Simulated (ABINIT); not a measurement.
# SnS (Aem2): G0W0 with ABINIT, start to end

Aim: the G0W0 gap of SnS (Aem2) on LDA, step by step.

Method: LDA and many-body steps on it, plane waves, in ABINIT 10.8.3.

### Step 1. The structure

Symmetry: Aem2, No. 39, orthorhombic system. Conventional cell: a = 11.015 Å, b = 5.783 Å, c = 5.880 Å, α = 90.00°, β = 90.00°, γ = 90.00°. Nearest to Sn lie 4 S at 2.56 to 2.93 Å. Nearest to S lie 4 Sn at 2.56 to 2.93 Å. Farther neighbours and most contacts between anions are not listed.

As a file:

```cif
data_structure
_symmetry_space_group_name_H-M 'Aem2'
_symmetry_Int_Tables_number 39
_cell_length_a 11.0151
_cell_length_b 5.7826
_cell_length_c 5.8800
_cell_angle_alpha 90.000
_cell_angle_beta 90.000
_cell_angle_gamma 90.000
_cell_volume 374.53
loop_
_atom_site_label
_atom_site_type_symbol
_atom_site_symmetry_multiplicity
_atom_site_Wyckoff_symbol
_atom_site_fract_x
_atom_site_fract_y
_atom_site_fract_z
_atom_site_occupancy
Sn1 Sn 4 c 0.13313 0.25000 0.98732 1
S1 S 4 c 0.09774 0.75000 0.03668 1
```

The cell and positions are those that the Materials Project relaxed with its own functionals (PBE, PBE+U or r2SCAN), kept fixed. This is not the form that SnS usually takes at ambient conditions.

### Step 2. Ground state

This step: ABINIT 10.8.3; DFT, LDA, plane waves, norm-conserving pseudopotentials.

The ground-state density comes first.

run.abi reads:

```
acell 3*1.0 Angstrom
rprim 
  11.015137520000 0.000000000000 0.000000000000
  0.000000000000 2.891298841000 2.939976987200
  0.000000000000 -2.891298841000 2.939976987200
ntypat 2
znucl 50 16
natom 4
typat 1 1 2 2
xred 
  0.133134640000 0.237316220000 0.737316220000
  0.866865360000 0.737316220000 0.237316220000
  0.097744020000 0.786683780000 0.286683780000
  0.902255980000 0.286683780000 0.786683780000
pp_dirpath "pseudos"
pseudos "Sn.upf, S.upf"
ecut 32
ngkpt 2 6 6
nshiftk 1
shiftk 0 0 0
kptopt 1
chksymbreak 0
nband 26
occopt 1
tolvrs 1e-10
nstep 60
prtwf 0
optforces 0
optstress 0
indata_prefix "in"
outdata_prefix "out"
tmpdata_prefix "tmp"
```

Launch:

```sh
$ OMP_NUM_THREADS=1 mpirun -n 4 abinit run.abi > log
```

Numbers of over 12 decimals in the logs are rounded to 6 here.

Log:

```text
.Version 10.8.3 of ABINIT. v10.8.2 released Aug 2026.

 Symmetries : space group Ab m 2 (# 39); Bravais oC (1-face-center ortho.)
================================================================================
 Values of the parameters that define the memory need of the present run
     intxc =       0    ionmov =       0      iscf =       7    lmnmax =       6
     lnmax =       6     mgfft =     108  mpssoang =       3    mqgrid =    5301
     natom =       4  nloc_mem =       1    nspden =       1   nspinor =       1
    nsppol =       1      nsym =       4    n1xccc =    2501    ntypat =       2
    occopt =       1   xclevel =       1
-    mband =          26        mffmem =           1         mkmem =           7
       mpw =       10966          nfft =      172800          nkpt =          26
================================================================================
  Rough estimation (10% accuracy) of disk space for files :
================================================================================

--------------------------------------------------------------------------------
------------- Echo of variables that govern the present computation ------------
--------------------------------------------------------------------------------
 -outvars: echo values of preprocessed input variables --------
            acell      1.8897261259E+00  1.8897261259E+00  1.8897261259E+00 Bohr

      chksymbreak           0
             ecut      3.20000000E+01 Hartree
-          fftalg         312

              ixc       -1012
              kpt      0.00000000E+00  0.00000000E+00  0.00000000E+00
                       5.00000000E-01  0.00000000E+00  0.00000000E+00
                       0.00000000E+00  1.66666667E-01  0.00000000E+00
                       5.00000000E-01  1.66666667E-01  0.00000000E+00
                       0.00000000E+00  3.33333333E-01  0.00000000E+00
                       5.00000000E-01  3.33333333E-01  0.00000000E+00
                       0.00000000E+00  5.00000000E-01  0.00000000E+00
                       5.00000000E-01  5.00000000E-01  0.00000000E+00
                       0.00000000E+00  1.66666667E-01  1.66666667E-01
   [... 15 further rows ...]
                       0.00000000E+00  5.00000000E-01  5.00000000E-01
                       5.00000000E-01  5.00000000E-01  5.00000000E-01
         kptrlatt        2    0    0      0    6    0      0    0    6
          kptrlen      4.67534686E+01
P           mkmem           7
            natom           4
            nband          26
            ngfft         108      40      40
             nkpt          26
            nstep          60
             nsym           4
           ntypat           2
              occ      2.000000  2.000000  2.000000  2.000000  2.000000  2.000000
                       2.000000  2.000000  2.000000  2.000000  2.000000  2.000000
                       2.000000  2.000000  2.000000  2.000000  2.000000  2.000000
                       2.000000  2.000000  0.000000  0.000000  0.000000  0.000000
                       0.000000  0.000000
        optforces           0
        optstress           0
            prtwf           0
            rprim      1.1015137520E+01  0.0000000000E+00  0.0000000000E+00
[...]
spgroup          39

           tolvrs      1.00000000E-10

             xred      1.3313464000E-01  2.3731622000E-01  7.3731622000E-01
[...]
znucl       50.00000   16.00000

================================================================================

 chkinp: Checking input parameters for consistency.

================================================================================
== DATASET  1 ==================================================================
-   mpi_nproc: 4, omp_nthreads: 1 (-1 if OMP is not activated)

--- !DatasetInfo
iteration_state: {dtset: 1, }
dimensions: {natom: 4, nkpt: 26, mband: 26, nsppol: 1, nspinor: 1, nspden: 1, mpw: 10966, }
cutoff_energies: {ecut:  32.0, pawecutdg:  -1.0, }
electrons: {nelect:   4.00000000E+01, charge:   0.00000000E+00, occopt:   1.00000000E+00, tsmear:   1.00000000E-02, }

 Real(R)+Recip(G) space primitive vectors, cartesian coordinates (Bohr,Bohr^-1):
 R(1)= 20.8155932  0.0000000  0.0000000  G(1)=  0.0480409  0.0000000  0.0000000
 R(2)=  0.0000000  5.4637630  5.5557513  G(2)=  0.0000000  0.0915120  0.0899968
 R(3)=  0.0000000 -5.4637630  5.5557513  G(3)=  0.0000000 -0.0915120  0.0899968
 Unit cell volume ucvol=  1.2637275E+03 bohr^3
 Angles (23,13,12)=  8.90434383E+01  9.00000000E+01  9.00000000E+01 degrees

 getcut: wavevector=  0.0000  0.0000  0.0000  ngfft= 108  40  40
         ecut(hartree)=     32.000   => boxcut(ratio)=   2.01613

--- Pseudopotential description ------------------------------------------------
- Sn Generated using ONCVPSP code by D. R. Hamann
- 50.00000  14.00000  180309                  znucl, zion, pspdat
12 -1012 2 -1 1608                            pspcod,pspxc,lmax,lloc,mmax
     nproj     2     2     2
  pspatm : epsatm=   32.48077459
         --- l  ekb(1:nproj) -->
[...]
pspatm: atomic psp has been read  and splines computed

- S Generated using ONCVPSP code by D. R. Hamann
- 16.00000   6.00000  180309                  znucl, zion, pspdat
12 -1012 2 -1 1132                            pspcod,pspxc,lmax,lloc,mmax
     nproj     2     2     2
  pspatm : epsatm=    8.64647033
         --- l  ekb(1:nproj) -->
[...]
pspatm: atomic psp has been read  and splines computed

   3.29017959E+03                                ecore*ucvol(ha*bohr**3)
--------------------------------------------------------------------------------

_setup2: Arith. and geom. avg. npw (full set) are   10926.625   10926.606

================================================================================

--- !BeginCycle
iteration_state: {dtset: 1, }
solver: {iscf: 7, nstep: 60, nline: 4, wfoptalg: 0, }
tolerances: {tolvrs: 1.00E-10, }

     iter   Etot(hartree)      deltaE(h)  residm     vres2
 ETOT  1  -177.63406497595    -1.776E+02 4.570E-01 3.383E+02
 ETOT  2  -179.28539265845    -1.651E+00 4.042E-02 2.291E+02
 ETOT  3  -179.31902772918    -3.364E-02 4.535E-03 1.248E+02
 ETOT  4  -179.31962590639    -5.982E-04 4.089E-04 1.085E+02
 ETOT  5  -179.32086617338    -1.240E-03 1.900E-04 6.019E+01
 ETOT  6  -179.32180136337    -9.352E-04 4.466E-05 2.117E+01
 ETOT  7  -179.32199222313    -1.909E-04 1.534E-04 7.687E+00
 ETOT  8  -179.32208440068    -9.218E-05 1.689E-04 4.317E-01
 ETOT  9  -179.32208189092     2.510E-06 1.768E-04 9.927E-02
 ETOT 10  -179.32208756038    -5.669E-06 1.218E-04 2.427E-03
[...]
ETOT 15  -179.32208760758     1.364E-12 3.759E-05 2.912E-08
 ETOT 16  -179.32208760759    -7.105E-12 2.091E-05 5.824E-09
 ETOT 17  -179.32208760759    -7.958E-13 1.864E-05 2.059E-09
 ETOT 18  -179.32208760758     6.565E-12 1.010E-05 4.047E-10
 ETOT 19  -179.32208760759    -1.026E-11 8.953E-06 1.423E-11

 At SCF step   19       vres2   =  1.42E-11 < tolvrs=  1.00E-10 =>converged.

--- !ResultsGS
iteration_state: {dtset: 1, }
comment   : Summary of ground state results
lattice_vectors:
- [ 20.8155932,   0.0000000,   0.0000000, ]
- [  0.0000000,   5.4637630,   5.5557513, ]
- [  0.0000000,  -5.4637630,   5.5557513, ]
lattice_lengths: [  20.81559,    7.79224,    7.79224, ]
lattice_angles: [ 89.043,  90.000,  90.000, ] # degrees, (23, 13, 12)
lattice_volume:   1.2637275E+03
convergence: {deltae: -1.026E-11, res2:  1.423E-11, residm:  8.953E-06, diffor:  0.000E+00, }
etotal    :  -1.79322088E+02
entropy   :   0.00000000E+00
fermie    :  -1.47141024E-03
cartesian_stress_tensor: null
pressure_GPa: null
xred      :
- [  1.3313E-01,   2.3732E-01,   7.3732E-01, Sn]
- [  8.6687E-01,   7.3732E-01,   2.3732E-01, Sn]
- [  9.7744E-02,   7.8668E-01,   2.8668E-01,  S]
- [  9.0226E-01,   2.8668E-01,   7.8668E-01,  S]
cartesian_forces: null
force_length_stats: {min: null, max: null, mean: null, }

 Integrated electronic density in atomic spheres:
 ------------------------------------------------
 Atom  Sphere_radius  Integrated_density
[...]
4        2.00000          3.87365045
================================================================================

 ----iterations are completed or convergence reached----

 Mean square residual over all n,k,spin=   22.341E-09; max=  89.527E-07
 reduced coordinates (array xred) for    4 atoms
       0.133134640000      0.237316220000      0.737316220000
       0.866865360000      0.737316220000      0.237316220000
       0.097744020000      0.786683780000      0.286683780000
       0.902255980000      0.286683780000      0.786683780000
 rms dE/dt=  0.0000E+00; max dE/dt=  0.0000E+00; dE/dt below (all hartree)
    1       0.000000000000      0.000000000000      0.000000000000
    2       0.000000000000      0.000000000000      0.000000000000
    3       0.000000000000      0.000000000000      0.000000000000
    4       0.000000000000      0.000000000000      0.000000000000

 cartesian coordinates (angstrom) at end:
    1      1.466496    -1.445649     2.865397
    2      9.548641     1.445649     2.865397
    3      1.076664     1.445649     3.155676
    4      9.938474    -1.445649     3.155676
 length scales=  1.889726125908  1.889726125908  1.889726125908 bohr
              =  1.000000000000  1.000000000000  1.000000000000 angstroms
 prteigrs : about to open file out_EIG
 Fermi (or HOMO) energy (hartree) =  -0.00147   Average Vxc (hartree)=  -0.23360
 Eigenvalues (hartree) for nkpt=  26  k points:
 kpt#   1, nband= 26, wtk=  0.01389, kpt=  0.0000  0.0000  0.0000 (reduced coord)
  -0.76735   -0.76731   -0.76706   -0.76684   -0.76658   -0.76616   -0.76546   -0.76507
  -0.76490   -0.76456   -0.49154   -0.43119   -0.24150   -0.15708   -0.13993   -0.11733
  -0.11616   -0.06307   -0.06113   -0.00147    0.05734    0.12403    0.12842    0.15052
   0.16483    0.21371
 prteigrs : prtvol=0 or 1, do not print more k-points.

--- !EnergyTerms
iteration_state     : {dtset: 1, }
comment             : Components of total free energy in Hartree
kinetic             :  1.01320630713990E+02
hartree             :  1.21286144418548E+02
xc                  : -4.96612984159921E+01
Ewald energy        : -2.30289628291880E+01
psp_core            :  2.60355148463428E+00
local_psp           : -2.90375217423577E+02
non_local_psp       : -4.14669355560089E+01
total_energy        : -1.79322087607594E+02
total_energy_eV     : -4.87960258832589E+03
band_energy         : -1.90358275848481E+01

== END DATASET(S) ==============================================================
================================================================================

 -outvars: echo values of variables after computation  --------
           etotal     -1.7932208761E+02
            nband          26
             nkpt          26
          spgroup          39
 [... the other variables as echoed above ...]

 Calculation completed.
```

Wall time 1.9 min (4 MPI ranks of Intel Xeon Platinum 8488C (Sapphire Rapids), shared host); peak memory 0.54 GiB; 7.6 min of CPU time.

Numbers from this step:

```yaml
total_energy: -4879.6026 eV
gap: 1.476 eV
k_of_the_valence_top: 0, 0, 0
k_of_the_conduction_bottom: 0.5, 0, 0
least_direct_gap: 1.481 eV
```

The gap is indirect, with the least direct gap 0.005 eV higher.

(Continued in part 2 of 3.)

[Paths, hosts, dates, memory and timing lines, banners, echoed tables and standing remarks are left out of the program output.]

[Logs are printed without paths, hosts, clocks, repeated set-up lines and the standing remarks that a program may print on its own settings, such as how far it seeks lower states.]

[Runs of the session that timed out or met a known fault of the program may be left out.]

[Hosts, paths, dates, database ids (printed as entryN), source tags and the programs' standing remarks are cut or masked in the printed files.]

[G0W0 gaps are taken among the corrected bands and points alone; a level outside them can change the order at an edge.]

[Where the unnamed code stands beside ABINIT at settings called matched, ABINIT's density can come from a denser mesh and the files from another edition; pairs whose starting gaps differed by over 0.03 eV were left out, so agreement reads better than it is.]
